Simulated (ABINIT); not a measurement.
## GaSe (R3m): zone-centre phonons

Aim: the zone-centre modes of GaSe (R3m).

Main program and level: ABINIT 10.8.3; DFT LDA, scalar-relativistic, plane waves, HGH norm-conserving pseudopotentials.

## (1) Set-up

Symmetry: R3m, No. 160, trigonal system. Conventional cell: a = 3.774 Å, b = 3.774 Å, c = 26.114 Å, α = 90.00°, β = 90.00°, γ = 120.00°. Nearest to Ga lie 1 Ga at 2.44 Å and 3 Se at 2.47 Å. Nearest to Se lie 3 Ga at 2.47 Å. Se has 3 Ga at 2.47 Å nearest. Farther neighbours and most contacts between anions are not listed.

## (2) A probe with smearing

A first run with smearing and empty bands tells whether the crystal has a gap, which decides between fixed occupations and smearing later on.

Input file probe.abi:

```
# ground state
tolvrs 1.0d-08
prtden 1
prtwf 1

# basis, mesh and filling
ecut 20.0
ixc 7
ngkpt 6 6 6
nshiftk 1
shiftk 0.0 0.0 0.0
istwfk *1
occopt 7
tsmear 0.005
nband 15
nstep 100
diemac 9.0
prtebands 0
prtgsr 0
useylm 1

# cell and atoms
acell 16.95705959 16.95705959 16.95705959
rprim 
    0.210300834 0.1214172431 0.9700677359
    -0.210300834 0.1214172431 0.9700677359
    0.0 -0.2428344862 0.9700677359
ntypat 2
znucl 31 34
natom 4
typat 1 1 2 2
xred 
    0.9531865600 0.9531865600 0.9531865600
    0.0464604800 0.0464604800 0.0464604800
    0.2423276300 0.2423276300 0.2423276300
    0.4240253300 0.4240253300 0.4240253300
pp_dirpath "./pseudo"
pseudos "Ga.hgh, Se.hgh"
```

Run with:

```bash
OMP_NUM_THREADS=1 mpirun -n 8 abinit probe.abi > probe.log
```

Numbers of over 12 decimals in the logs are rounded to 6 here.

probe.abo, the main output file:

```text
[banners, grids, parts of the stress and lines that vanish by symmetry left out]
- input  file    -> probe.abi
- output file    -> probe.abo
- root for input  files -> probei
[...]
Symmetries : space group R3 m (#160); Bravais hR (rhombohedral)
[...]
mpw =        3123          nfft =      373248          nkpt =          32
[...]
== DATASET  1 ==================================================================
[...]
cutoff_energies: {ecut:  20.0, pawecutdg:  -1.0, }
[...]
Exchange-correlation functional for the present dataset will be:
  LDA: Perdew-Wang 92 LSD fit to Ceperley-Alder data - ixc=7
[...]
ETOT  1  -23.558264501587    -2.356E+01 1.532E-02 1.027E+03
 ETOT  2  -23.584619277355    -2.635E-02 1.686E-03 5.565E+02
 ETOT  3  -23.591699195190    -7.080E-03 1.461E-04 4.781E+00
 ETOT  4  -23.591798819829    -9.962E-05 1.080E-04 2.583E+00
 ETOT  5  -23.591820570763    -2.175E-05 2.711E-05 5.231E-02
[...]
ETOT  9  -23.591821185815    -3.691E-11 1.490E-05 1.067E-07
 ETOT 10  -23.591821185816    -1.215E-12 1.761E-05 3.893E-09
 At SCF step   10       vres2   =  3.89E-09 < tolvrs=  1.00E-08 =>converged.
[...]
sigma(1 1)=  1.64730808E-04  sigma(3 2)=  0.00000000E+00
  sigma(2 2)=  1.64730808E-04  sigma(3 1)=  0.00000000E+00
  sigma(3 3)=  1.61615154E-04  sigma(2 1)=  0.00000000E+00
[...]
convergence: {deltae: -1.215E-12, res2:  3.893E-09, residm:  1.761E-05, diffor: null, }
etotal    :  -2.35918212E+01
[...]
sigma(1 1)=  1.64730808E-04  sigma(3 2)=  0.00000000E+00
  sigma(2 2)=  1.64730808E-04  sigma(3 1)=  0.00000000E+00
  sigma(3 3)=  1.61615154E-04  sigma(2 1)=  0.00000000E+00
[...]
- sigma(1 1)=  4.84654769E+00  sigma(3 2)=  0.00000000E+00
- sigma(2 2)=  4.84654770E+00  sigma(3 1)=  0.00000000E+00
- sigma(3 3)=  4.75488200E+00  sigma(2 1)=  0.00000000E+00
[...]
fcart     -1.6296253486E-18  7.7924708273E-19  1.1379217036E-03
           strten      1.6473080782E-04  1.6473080824E-04  1.6161515421E-04
================================================================================

[key lines of the parts left out:]
pressure_GPa:  -4.8160E+00
```

Wall time 21 s (8 MPI ranks of Arm Neoverse V2, shared host).

This step gave:

```yaml
volume_per_atom: 26.85 Å³
pressure: -4.816 GPa
gap_on_the_k_mesh: 1.208 eV
```

A gap of 1.2 eV opens on this mesh, so the crystal is taken as an insulator; the printed pressure holds the stress of the finite basis too.

## (3) Relaxation

The harmonic expansion needs vanishing forces, and a free crystal bears no stress, so cell and atoms are brought to rest. Stress is more sensitive to the basis than forces are: the last 3 Ha under the cutoff are smoothed with ecutsm, and the cutoff is raised above that of the later runs.

Input file relax.abi:

```
# relaxation
ionmov 2
optcell 2
dilatmx 1.08
ntime 40
tolmxf 1.0d-05
tolvrs 1.0d-14
prtwf 0
prtden 0
chksymtnons 0

# basis, mesh and filling
ecut 26.0
ecutsm 3.0
ixc 7
ngkpt 6 6 6
nshiftk 1
shiftk 0.0 0.0 0.0
istwfk *1
occopt 1
nband 9
nstep 100
diemac 9.0
prtebands 0
prtgsr 0
useylm 1

# cell and atoms
acell 16.95705959 16.95705959 16.95705959
rprim 
    0.210300834 0.1214172431 0.9700677359
    -0.210300834 0.1214172431 0.9700677359
    0.0 -0.2428344862 0.9700677359
ntypat 2
znucl 31 34
natom 4
typat 1 1 2 2
xred 
    0.9531865600 0.9531865600 0.9531865600
    0.0464604800 0.0464604800 0.0464604800
    0.2423276300 0.2423276300 0.2423276300
    0.4240253300 0.4240253300 0.4240253300
pp_dirpath "./pseudo"
pseudos "Ga.hgh, Se.hgh"
```

Run with:

```bash
OMP_NUM_THREADS=1 mpirun -n 8 abinit relax.abi > relax.log
```

relax.abo, the main output file:

```text
[banners, grids, parts of the stress and lines that vanish by symmetry left out]
- input  file    -> relax.abi
- output file    -> relax.abo
- root for input  files -> relaxi
[...]
Symmetries : space group R3 m (#160); Bravais hR (rhombohedral)
[...]
mpw =        5803          nfft =      729000          nkpt =          32
[...]
== DATASET  1 ==================================================================
[...]
cutoff_energies: {ecut:  26.0, pawecutdg:  -1.0, }
[...]
Exchange-correlation functional for the present dataset will be:
  LDA: Perdew-Wang 92 LSD fit to Ceperley-Alder data - ixc=7
[...]
ETOT  1  -23.558911110428    -2.356E+01 2.070E-02 1.947E+03
 ETOT  2  -23.589311001390    -3.040E-02 2.739E-05 9.953E+02
 ETOT  3  -23.595841136854    -6.530E-03 9.229E-05 1.051E+01
 ETOT  4  -23.595956125397    -1.150E-04 2.241E-06 4.802E+00
 ETOT  5  -23.595976396065    -2.027E-05 1.903E-07 1.158E-01
[...]
At SCF step   15       vres2   =  3.53E-15 < tolvrs=  1.00E-14 =>converged.
[...]
sigma(1 1)=  1.38905634E-04  sigma(3 2)=  0.00000000E+00
  sigma(2 2)=  1.38905635E-04  sigma(3 1)=  0.00000000E+00
  sigma(3 3)=  1.34603905E-04  sigma(2 1)=  0.00000000E+00
[...]
convergence: {deltae: -7.390E-13, res2:  3.534E-15, residm:  1.267E-19, diffor: null, }
etotal    :  -2.35959772E+01
[...]
ETOT  1  -23.596436286412    -2.360E+01 6.960E-03 1.505E+02
[...]
At SCF step   14       vres2   =  7.83E-16 < tolvrs=  1.00E-14 =>converged.
[...]
sigma(1 1)=  1.18225169E-04  sigma(3 2)=  0.00000000E+00
  sigma(2 2)=  1.18225170E-04  sigma(3 1)=  0.00000000E+00
  sigma(3 3)=  1.15078655E-04  sigma(2 1)=  0.00000000E+00
[...]
convergence: {deltae: -3.695E-13, res2:  7.833E-16, residm:  7.224E-21, diffor: null, }
etotal    :  -2.35972271E+01
[...]
ETOT  1  -23.580779053011    -2.358E+01 2.396E-01 3.858E+03
[...]
At SCF step   14       vres2   =  5.96E-15 < tolvrs=  1.00E-14 =>converged.
[...]
sigma(1 1)= -9.05421551E-06  sigma(3 2)=  0.00000000E+00
  sigma(2 2)= -9.05421508E-06  sigma(3 1)=  0.00000000E+00
  sigma(3 3)= -5.05364063E-06  sigma(2 1)=  0.00000000E+00
[...]
convergence: {deltae: -1.158E-12, res2:  5.958E-15, residm:  1.058E-19, diffor: null, }
etotal    :  -2.35999614E+01
[...]
ETOT  1  -23.599567195669    -2.360E+01 2.536E-08 9.952E+01
[...]
At SCF step   13       vres2   =  1.06E-15 < tolvrs=  1.00E-14 =>converged.
[...]
sigma(1 1)=  5.25287813E-06  sigma(3 2)=  0.00000000E+00
  sigma(2 2)=  5.25287856E-06  sigma(3 1)=  0.00000000E+00
  sigma(3 3)=  5.27232130E-06  sigma(2 1)=  0.00000000E+00
[...]
convergence: {deltae:  1.254E-12, res2:  1.059E-15, residm:  4.618E-21, diffor: null, }
etotal    :  -2.36000622E+01
[...]
ETOT  1  -23.599479299443    -2.360E+01 2.260E-09 1.237E+02
[...]
sigma(1 1)=  1.31204417E-05  sigma(3 2)=  0.00000000E+00
  sigma(2 2)=  1.31204421E-05  sigma(3 1)=  0.00000000E+00
[...]
convergence: {deltae:  1.286E-12, res2:  2.231E-15, residm:  1.518E-21, diffor: null, }
etotal    :  -2.36001628E+01
[...]
ETOT  1  -23.599919080507    -2.360E+01 8.909E-04 4.180E+01
[...]
convergence: {deltae:  2.736E-13, res2:  7.329E-15, residm:  3.841E-20, diffor: null, }
etotal    :  -2.36002130E+01
[...]
ETOT  1  -23.600189702609    -2.360E+01 2.118E-02 3.930E+00
[...]
convergence: {deltae: -4.086E-13, res2:  3.206E-15, residm:  1.741E-20, diffor: null, }
etotal    :  -2.36002345E+01
[...]
ETOT  1  -23.600169854156    -2.360E+01 2.464E-01 8.314E+00
[...]
convergence: {deltae: -1.823E-12, res2:  3.454E-16, residm:  2.140E-21, diffor: null, }
etotal    :  -2.36002681E+01
[...]
ETOT  1  -23.600138475268    -2.360E+01 6.856E-04 1.749E+01
[...]
convergence: {deltae: -1.144E-12, res2:  1.602E-15, residm:  3.205E-21, diffor: null, }
etotal    :  -2.36003115E+01
[...]
ETOT  1  -23.600155571564    -2.360E+01 4.070E+04 2.610E+01
[...]
convergence: {deltae:  1.101E-13, res2:  1.619E-16, residm:  2.350E-21, diffor: null, }
etotal    :  -2.36003568E+01
[...]
convergence: {deltae:  6.395E-14, res2:  1.479E-15, residm:  3.540E-21, diffor: null, }
etotal    :  -2.36003949E+01
[...]
convergence: {deltae: -1.631E-12, res2:  7.305E-15, residm:  6.323E-21, diffor: null, }
etotal    :  -2.36004401E+01
[...]
convergence: {deltae:  4.619E-13, res2:  1.239E-15, residm:  1.252E-21, diffor: null, }
etotal    :  -2.36005317E+01
[...]
convergence: {deltae:  9.628E-13, res2:  5.604E-15, residm:  8.284E-21, diffor: null, }
etotal    :  -2.36007725E+01
[...]
convergence: {deltae:  2.345E-13, res2:  3.405E-16, residm:  3.304E-21, diffor: null, }
etotal    :  -2.36012391E+01
[...]
convergence: {deltae:  4.299E-13, res2:  1.211E-15, residm:  5.363E-19, diffor: null, }
etotal    :  -2.36014530E+01
[...]
convergence: {deltae: -4.974E-13, res2:  6.268E-15, residm:  5.723E-20, diffor: null, }
etotal    :  -2.36016938E+01
[...]
convergence: {deltae: -2.593E-13, res2:  9.085E-15, residm:  5.599E-19, diffor: null, }
etotal    :  -2.36016932E+01
[...]
ETOT  1  -23.601431824898    -2.360E+01 8.004E-08 4.381E+01
[...]
convergence: {deltae: -5.329E-13, res2:  4.098E-15, residm:  1.179E-18, diffor: null, }
etotal    :  -2.36017014E+01
[...]
ETOT  1  -23.601701407687    -2.360E+01 6.533E-04 6.359E-03
[...]
convergence: {deltae: -5.187E-13, res2:  3.510E-15, residm:  2.401E-20, diffor: null, }
etotal    :  -2.36017015E+01
[...]
ETOT  1  -23.601701309759    -2.360E+01 6.963E-08 2.338E-02
[...]
convergence: {deltae:  1.350E-13, res2:  7.729E-16, residm:  6.407E-21, diffor: null, }
etotal    :  -2.36017015E+01
[...]
ETOT  1  -23.601701436453    -2.360E+01 8.337E-08 3.441E-03
[...]
convergence: {deltae: -6.288E-13, res2:  4.910E-15, residm:  9.904E-19, diffor: null, }
etotal    :  -2.36017015E+01
[...]
ETOT  1  -23.601701455521    -2.360E+01 4.386E-11 5.562E-04
[...]
At SCF step    9       vres2   =  3.38E-15 < tolvrs=  1.00E-14 =>converged.
[...]
sigma(2 2)= -3.76489664E-08  sigma(3 1)=  0.00000000E+00
  sigma(3 3)=  1.38793264E-08  sigma(2 1)=  0.00000000E+00
[...]
convergence: {deltae: -9.663E-13, res2:  3.384E-15, residm:  4.524E-19, diffor: null, }
etotal    :  -2.36017015E+01
[...]
ETOT  1  -23.601701457023    -2.360E+01 3.791E-11 6.026E-04
[...]
ETOT  8  -23.601701461562     2.082E-12 7.271E-18 1.986E-13
 ETOT  9  -23.601701461564    -2.277E-12 3.996E-19 3.051E-15
 At SCF step    9       vres2   =  3.05E-15 < tolvrs=  1.00E-14 =>converged.
[...]
sigma(1 1)= -1.98439797E-08  sigma(3 2)=  0.00000000E+00
  sigma(2 2)= -1.98434673E-08  sigma(3 1)=  0.00000000E+00
  sigma(3 3)=  1.34504678E-08  sigma(2 1)=  0.00000000E+00
[...]
convergence: {deltae: -2.277E-12, res2:  3.051E-15, residm:  3.996E-19, diffor: null, }
etotal    :  -2.36017015E+01
[...]
At Broyd/MD step  24, gradients are converged :
[...]
sigma(1 1)= -1.98439797E-08  sigma(3 2)=  0.00000000E+00
  sigma(2 2)= -1.98434673E-08  sigma(3 1)=  0.00000000E+00
  sigma(3 3)=  1.34504678E-08  sigma(2 1)=  0.00000000E+00
[...]
- sigma(1 1)= -5.83830039E-04  sigma(3 2)=  0.00000000E+00
- sigma(2 2)= -5.83814964E-04  sigma(3 1)=  0.00000000E+00
- sigma(3 3)=  3.95726425E-04  sigma(2 1)=  0.00000000E+00
[...]
fcart      6.0168260864E-22 -2.3143939479E-23 -1.4326936368E-06
           strten     -1.9843979687E-08 -1.9843467281E-08  1.3450467805E-08
================================================================================

[key lines of the parts left out:]
pressure_GPa:   2.5731E-04
Total energy (etotal) [Ha]= -2.36017014615642E+01
```

It took 14 min on 8 MPI ranks; 1.8 h of CPU time.

The steps of the relaxation (22 of 24):

```csv
step,energy less that of the first step (eV),largest force (eV/Å),volume (Å³)
1,0.0000,0.4114,107.38
2,-0.0340,0.3016,106.06
3,-0.1084,0.2815,99.42
4,-0.1112,0.1978,99.89
5,-0.1139,0.1131,99.90
6,-0.1153,0.0789,99.52
8,-0.1168,0.1285,98.70
9,-0.1179,0.1146,98.17
10,-0.1192,0.0700,97.78
11,-0.1202,0.0200,97.66
12,-0.1214,0.0272,97.60
13,-0.1239,0.0850,97.32
14,-0.1305,0.1688,96.16
15,-0.1432,0.2586,92.87
16,-0.1490,0.2052,92.24
17,-0.1556,0.0214,91.32
19,-0.1558,0.0051,90.94
20,-0.1558,0.0016,90.94
21,-0.1558,0.0012,90.93
22,-0.1558,0.0009,90.93
23,-0.1558,0.0006,90.93
24,-0.1558,0.0002,90.93
```

```
conventional cell, symmetrised  before   after   change
                         a (Å)   3.774   3.676   -2.6 %
                         b (Å)   3.774   3.676   -2.6 %
                         c (Å)  26.114  23.307  -10.8 %
              volume (Å³/atom)   26.85   22.73  -15.3 %
```

The atoms that moved most (Å, as changes of fractional coordinates times the final cell):

```csv
atom,dx,dy,dz,length
Se4,0.000,0.000,0.198,0.198
Se3,0.000,0.000,-0.198,0.198
Ga1,0.000,0.000,-0.090,0.090
Ga2,0.000,0.000,0.089,0.089
```

The relaxed structure:

```xyz
4
Lattice="1.8382 1.0613 7.7689 -1.8382 1.0613 7.7689 0.0000 -2.1225 7.7689" Properties=species:S:1:pos:R:3 pbc="T T T"
Ga    0.0000    0.0000   22.1258
Ga    0.0000    0.0000    1.1722
Se    0.0000    0.0000    5.4500
Se    0.0000    0.0000   10.0808
```

Read from the output:

```
volume per atom : 22.73 Å³
pressure        : 2.57e-4 GPa
```

The volume changes by -15.3 % in this run and stands -15.3 % from the first cell.

## (4) Self-consistent run for the response

First-order wavefunctions inherit every error of the ground state, hence the very tight tolvrs. The mesh is shifted off Γ, since shifted meshes converge sums over the zone faster.

Input file gs.abi:

```
# ground state
tolvrs 1.0d-16
prtden 1
prtwf 1

# basis, mesh and filling
ecut 20.0
ixc 7
ngkpt 6 6 6
nshiftk 1
shiftk 0.5 0.5 0.5
istwfk *1
occopt 1
nband 9
nstep 100
diemac 9.0
prtebands 0
prtgsr 0
useylm 1

# cell and atoms
acell 15.21912066 15.21912066 15.21912066
rprim 
    0.2282406429 0.1317747966 0.9646458479
    -0.2282406429 0.1317747966 0.9646458479
    0.0 -0.2635495932 0.9646458479
ntypat 2
znucl 31 34
natom 4
typat 1 1 2 2
xred 
    0.9493339473 0.9493339473 0.9493339473
    0.0502965256 0.0502965256 0.0502965256
    0.2338402607 0.2338402607 0.2338402607
    0.4325292664 0.4325292664 0.4325292664
pp_dirpath "./pseudo"
pseudos "Ga.hgh, Se.hgh"
```

Run with:

```bash
OMP_NUM_THREADS=1 mpirun -n 8 abinit gs.abi > gs.log
```

gs.abo, the main output file:

```text
[banners, grids, parts of the stress and lines that vanish by symmetry left out]
- input  file    -> gs.abi
- output file    -> gs.abo
- root for input  files -> gsi
[...]
Symmetries : space group R3 m (#160); Bravais hR (rhombohedral)
[...]
mpw =        2632          nfft =      262144          nkpt =          28
[...]
== DATASET  1 ==================================================================
[...]
cutoff_energies: {ecut:  20.0, pawecutdg:  -1.0, }
[...]
Exchange-correlation functional for the present dataset will be:
  LDA: Perdew-Wang 92 LSD fit to Ceperley-Alder data - ixc=7
[...]
ETOT  1  -23.569301449482    -2.357E+01 3.869E-02 5.561E+02
 ETOT  2  -23.593005660364    -2.370E-02 7.575E-05 2.396E+02
 ETOT  3  -23.597368364572    -4.363E-03 7.710E-05 5.142E+00
 ETOT  4  -23.597496101960    -1.277E-04 2.156E-06 2.956E-01
 ETOT  5  -23.597500654840    -4.553E-06 9.537E-08 3.626E-03
[...]
ETOT 14  -23.597500771405     2.878E-13 2.255E-18 2.480E-15
 ETOT 15  -23.597500771406    -5.045E-13 2.375E-19 8.471E-17
 At SCF step   15       vres2   =  8.47E-17 < tolvrs=  1.00E-16 =>converged.
[...]
sigma(1 1)=  3.08029490E-05  sigma(3 2)=  0.00000000E+00
  sigma(2 2)=  3.08029494E-05  sigma(3 1)=  0.00000000E+00
  sigma(3 3)=  3.18844896E-05  sigma(2 1)=  0.00000000E+00
[...]
convergence: {deltae: -5.045E-13, res2:  8.471E-17, residm:  2.375E-19, diffor: null, }
etotal    :  -2.35975008E+01
[...]
sigma(1 1)=  3.08029490E-05  sigma(3 2)=  0.00000000E+00
  sigma(2 2)=  3.08029494E-05  sigma(3 1)=  0.00000000E+00
  sigma(3 3)=  3.18844896E-05  sigma(2 1)=  0.00000000E+00
[...]
- sigma(1 1)=  9.06254046E-01  sigma(3 2)=  0.00000000E+00
- sigma(2 2)=  9.06254059E-01  sigma(3 1)=  0.00000000E+00
- sigma(3 3)=  9.38074071E-01  sigma(2 1)=  0.00000000E+00
[...]
fcart     -2.0372925927E-20  1.7735715238E-20  7.8791616522E-05
           strten      3.0802948952E-05  3.0802949378E-05  3.1884489618E-05
================================================================================

[key lines of the parts left out:]
pressure_GPa:  -9.1686E-01
```

Elapsed: 8.9 s, on 8 MPI ranks.

This step gave:

```yaml
pressure: -0.9169 GPa
```

The cell stands at -0.92 GPa: the relaxation ran with a smoothed and higher cutoff and on another k mesh.

## (5) Empty bands

Empty bands on the ground state's density check that the gap assumed so far is there in this cell.

Input file gap.abi:

```
# empty bands on the ground state's density
iscf -2
getden_filepath "gso_DEN"
tolwfr 1.0d-12
nbdbuf 2
prtwf 0

# basis, mesh and filling
ecut 20.0
ixc 7
ngkpt 6 6 6
nshiftk 1
shiftk 0.0 0.0 0.0
istwfk *1
occopt 1
nband 13
nstep 100
diemac 9.0
prtebands 0
prtgsr 0
useylm 1

# cell and atoms
acell 15.21912066 15.21912066 15.21912066
rprim 
    0.2282406429 0.1317747966 0.9646458479
    -0.2282406429 0.1317747966 0.9646458479
    0.0 -0.2635495932 0.9646458479
ntypat 2
znucl 31 34
natom 4
typat 1 1 2 2
xred 
    0.9493339473 0.9493339473 0.9493339473
    0.0502965256 0.0502965256 0.0502965256
    0.2338402607 0.2338402607 0.2338402607
    0.4325292664 0.4325292664 0.4325292664
pp_dirpath "./pseudo"
pseudos "Ga.hgh, Se.hgh"
```

Run with:

```bash
OMP_NUM_THREADS=1 mpirun -n 8 abinit gap.abi > gap.log
```

gap.abo, the main output file:

```text
[banners, grids, parts of the stress and lines that vanish by symmetry left out]
- input  file    -> gap.abi
- output file    -> gap.abo
- root for input  files -> gapi
[...]
Symmetries : space group R3 m (#160); Bravais hR (rhombohedral)
[...]
mpw =        2633          nfft =      262144          nkpt =          32
[...]
== DATASET  1 ==================================================================
[...]
cutoff_energies: {ecut:  20.0, pawecutdg:  -1.0, }
[...]
Exchange-correlation functional for the present dataset will be:
  LDA: Perdew-Wang 92 LSD fit to Ceperley-Alder data - ixc=7
[...]
-outvars: echo values of variables after computation
            acell      1.5219120660E+01  1.5219120660E+01  1.5219120660E+01 Bohr
================================================================================
```

The job ended after 4.2 s (8 MPI ranks).

Numbers from this step:

| Item | Value |
| --- | --- |
| gap on the k-mesh | 1.007 eV |

In this cell the gap on the mesh is 1.0 eV, indirect (smallest direct 1.1 eV), so fixed occupations hold.

[end of part 1 of 3]

[Host names and launcher messages were left out of these logs when they were recorded.]

[Logs are printed without paths, hosts, clocks, repeated set-up lines and the standing remarks that a program may print on its own settings, such as how far it seeks lower states.]

[Hosts, paths, dates, database ids (printed as entryN), source tags and the programs' standing remarks are cut or masked in the printed files.]
